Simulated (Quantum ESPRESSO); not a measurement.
**MnSb: exchange couplings by hand from total energies**

Can a spin model with two couplings foretell the energy of a further order of MnSb?

Method: PBE; plane waves with GBRV 1.5 PBE potentials, no spin-orbit coupling, in Quantum ESPRESSO 7.5.

The database entry behind the starting cell differs from later determinations by our own check (a about 0.5 % long), so it need not match the best structure at ambient conditions.

## Step 1: Starting point

It takes space group P6_3/mmc (No. 194, hexagonal). Conventional cell: a = 4.150 Å, b = 4.150 Å, c = 5.780 Å, α = 90.00°, β = 90.00°, γ = 120.00°. Nearest to Mn lie 6 Sb at 2.80 Å and 2 Mn at 2.89 Å. Nearest to Sb lie 6 Mn at 2.80 Å. Farther neighbours are not listed.

The cell comes from the Crystallography Open Database.

## Step 2: The parallel order

All energies count from this run.

ASE passes magmoms on as starting_magnetization. pw.x reads values of 1 or more as Bohr magnetons; where all are smaller, it reads them as fractions of the valence charge.

File pw.py:

```python
from ase import Atoms
from ase.calculators.espresso import Espresso, EspressoProfile

atoms = Atoms(['Mn', 'Mn', 'Sb', 'Sb'],
    cell=[[4.15, 0.0, 0.0],
         [-2.075, 3.59400543, 0.0],
         [0.0, 0.0, 5.78]],
    scaled_positions=[[0.0, 0.0, 0.0],
         [0.0, 0.0, 0.5],
         [0.33333333, 0.66666667, 0.25],
         [0.66666667, 0.33333333, 0.75]],
    pbc=True,
    magmoms=[3.5, 3.5, 0.0, 0.0])
input_data = {
    'control': {'calculation': 'scf', 'prefix': 'pwscf', 'outdir': './tmp', 'disk_io': 'nowf'},
    'system': {'ecutwfc': 40.0, 'ecutrho': 280.0, 'nbnd': 43, 'occupations': 'smearing', 'smearing': 'fd', 'degauss': 0.00367493, 'nspin': 2},
    'electrons': {'conv_thr': 8e-09, 'electron_maxstep': 150, 'mixing_beta': 0.3},
}
atoms.calc = Espresso(
    profile=EspressoProfile(command='mpirun -n 4 pw.x -nk 4', pseudo_dir='pseudo'),
    pseudopotentials={'Mn': 'mn_pbe_v1.5.uspp.F.UPF', 'Sb': 'sb_pbe_v1.4.uspp.F.UPF'},
    input_data=input_data,
    kpts=(8, 8, 8),
    koffset=(0, 0, 0))
atoms.get_potential_energy()
energy = atoms.calc.results['free_energy']
print(f'free energy: {energy:.6f} eV')
print('site moments (muB):', atoms.get_magnetic_moments().round(3))
```

Command:

```
> OMP_NUM_THREADS=1 python3 pw.py > pw.log
```

The log of the run:

```text
free energy: -10780.100471 eV
site moments (muB): [ 3.463  3.463 -0.13  -0.13 ]
--- espresso.pwo ---
Program PWSCF v.7.5 starts
     [... lines left out ...]
     number of atoms/cell      =            4
     [... lines left out ...]
     number of electrons       =        60.00
     number of Kohn-Sham states=           43
     kinetic-energy cutoff     =      40.0000  Ry
     charge density cutoff     =     280.0000  Ry
     scf convergence threshold =      8.0E-09
     [... lines left out ...]
     24 Sym. Ops., with inversion, found (12 have fractional translation)
     [... lines left out ...]
     number of k points=    50  Fermi-Dirac smearing, width (Ry)=  0.0037
     [... lines left out ...]
     iteration # 14     ecut=    40.00 Ry     beta= 0.30
     [... lines left out ...]
     Magnetic moment per site  (integrated on atomic sphere of radius R)
     atom   1 (R=0.278)  charge= 13.7152  magn=  3.4629
     atom   2 (R=0.278)  charge= 13.7152  magn=  3.4629
     atom   3 (R=0.278)  charge= 12.4828  magn= -0.1295
     atom   4 (R=0.278)  charge= 12.4828  magn= -0.1295
     [... lines left out ...]
     the Fermi energy is    12.1477 ev
!    total energy              =    -792.32283989 Ry
     estimated scf accuracy    <          5.0E-10 Ry
     smearing contrib. (-TS)   =      -0.00129450 Ry
     [... lines left out ...]
     total magnetization       =     6.75 Bohr mag/cell
     absolute magnetization    =     7.66 Bohr mag/cell
     convergence has been achieved in  14 iterations
   JOB DONE.
```

The job ended after 63 s (4 MPI ranks of Arm Neoverse V1, shared host; peak memory 0.67 GiB; 4.2 min of CPU time).

Spin moment in the atom's sphere by atom:

```tsv
atom	spin moment in the atom's sphere (μB)
Mn1	3.46
Mn2	3.46
Sb3	-0.13
Sb4	-0.13
```

This step gave:

* smearing term TS: 0.01761 eV
* magnetization: 6.748 μB
* absolute magnetization: 7.655 μB
* final state: ferromagnetic

## Step 3: The orders used for the fit

The other orders were run with the same settings, on meshes that hold the same points. Free energies are divided by the number of Mn atoms; q is in fractions of the reciprocal vectors of the first run's cell.

```tsv
order	atoms	mesh	free energy (eV)	eV per Mn	largest moment (μB)
F ++	4	8×8×8	-10780.1014	-5390.0507	3.46
AF +-	4	8×8×8	-10779.8711	-5389.9356	3.41
AF q=(0,1/2,0) +--+	8	8×4×8	-21559.8109	-5389.9527	3.45
```

## Step 4: Counting neighbours

With E = −Σ J e_i·e_j over ordered pairs of unit vectors, turning a neighbour from parallel to opposed costs 2J a Mn atom. So an order lies 2 Σ n J over the parallel one, n being the opposed neighbours in each shell.

```tsv
shell	distance (Å)	neighbours	opposed in AF +-	opposed in AF q=(0,1/2,0) +--+	opposed in AF q=(0,1/2,1/2) +-+-
J1	2.89	2	2	2	1
J2	4.15	6	0	4	4
J3	5.06	12	12	4	6
```

Only J1 and J2 are kept.

## Step 5: Solving

```
2 × 2 × J1 = +115.1 meV    (AF +-)
2 × 2 × J1 + 2 × 4 × J2 = +98.0 meV    (AF q=(0,1/2,0) +--+)
J1 = +28.78 meV
J2 = -2.14 meV
```

## Step 6: The test

The couplings now give the orders that were left out:

```
2 × 1 × (+28.78) + 2 × 4 × (-2.14) = +40.4 meV    (AF q=(0,1/2,1/2) +-+-)
```

The runs themselves:

```tsv
order	atoms	mesh	free energy (eV)	eV per Mn	largest moment (μB)	over the parallel order (meV)	foretold (meV)
AF q=(0,1/2,1/2) +-+-	8	8×4×8	-21559.7442	-5389.9360	3.38	+114.7	+40.4
```

## Step 7: Outcome

* J1 (Mn–Mn at 2.89 Å): 28.8 meV
* J2 (Mn–Mn at 4.15 Å): -2.14 meV
* largest miss on the orders left out: 74 meV

What this shows: The model misses the order left out by 74 meV, 65 % of the largest energy difference, so it fails: these couplings alone don't describe the crystal. The largest moment changes by 2.4 % between the orders. Shells that were dropped are folded into the couplings or show in the miss.

[Logs and program files are shortened in this print: banners, set-up blocks, solver, clock and traceback lines can be left out without a mark of their own.]

[Logs are printed without paths, hosts, clocks, repeated set-up lines and the standing remarks that a program may print on its own settings, such as how far it seeks lower states.]

[Hosts, paths, dates, database ids (printed as entryN), source tags and the programs' standing remarks are cut or masked in the printed files.]

[Where a cell is said to come from a database of computed structures, the database is the Materials Project.]
